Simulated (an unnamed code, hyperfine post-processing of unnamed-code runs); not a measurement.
# NaFeH4SO6F: isotropic lines and sites in a paramagnetic 23Na spectrum

Calculated values: DFT, PBEsol+U, plane-wave PAW, default files (PAW set soft_2), collinear spin, scalar-relativistic (unnamed code), contact and point-dipole shifts scaled to 320 K with Θ = 0 K (a pure Curie law); spin-only moments, above the ordering temperature.

```
Fe S Na F O H
1.0
     5.84513    0.00000    0.00000
    -2.81178    6.74152    0.00000
    -0.01233   -0.01762    7.47615
Fe S Na F O H
2 2 2 2 12 8
Direct
  0.50000 0.50000 0.50000
  0.50000 0.50000 0.00000
  0.34064 0.80318 0.24975
  0.65936 0.19682 0.75025
  0.86336 0.29119 0.24954
  0.13664 0.70881 0.75046
  0.61029 0.46630 0.25021
  0.38971 0.53370 0.74979
  0.16277 0.23599 0.45661
  0.83651 0.76382 0.95652
  0.83723 0.76401 0.54339
  0.16349 0.23618 0.04348
  0.70931 0.32570 0.91349
  0.29049 0.67354 0.41192
  0.29069 0.67430 0.08651
  0.70951 0.32646 0.58808
  0.59221 0.95556 0.25048
  0.40779 0.04444 0.74952
  0.15082 0.89990 0.24986
  0.84918 0.10010 0.75014
  0.06890 0.19302 0.92931
  0.93102 0.80670 0.42929
  0.93110 0.80698 0.07069
  0.06898 0.19330 0.57071
  0.19495 0.12091 0.41145
  0.80426 0.87875 0.91131
  0.80505 0.87909 0.58855
  0.19574 0.12125 0.08869
```

23Na MAS at 4.7 T (53.0 MHz), 40 kHz, 320 K; contact and dipolar shift alone, no orbital or quadrupolar part; lines under 1.5 % of the strongest are left out. NMR lines, with heights relative to the strongest:

```
position (ppm)  intensity
        -437.7        8.4
         317.6        100
        1072.8        6.7
        1828.0        1.5
```

**Question.** Which lines are isotropic ones rather than spinning sidebands, and which Na atoms give them?

Sidebands are spaced by 755 ppm (the spinning rate over the resonance of 53.0 MHz). An isotropic line need not be the tallest: it is the area-weighted centre of its own family of sidebands, and the one that stays put when the rate is changed. Isotropic shifts: 318 ppm for atom 5 and the 1 atom equivalent to it (4 Fe through links of 93° (2) and 112 to 114° (4)), reduced anisotropy 760 ppm.

The run (unnamed code, SCF and fields at the nuclei, PBEsol+U, spin-polarised, NaFeH4SO6F, 28 atoms, k-mesh 4×3×3, cutoff 420 eV) took 44 s on 8 threads of Arm Neoverse V1, shared host.

[Logs are printed without paths, hosts, clocks, repeated set-up lines and the standing remarks that a program may print on its own settings, such as how far it seeks lower states.]

[Hosts, paths, dates, database ids (printed as entryN), source tags and the programs' standing remarks are cut or masked in the printed files.]
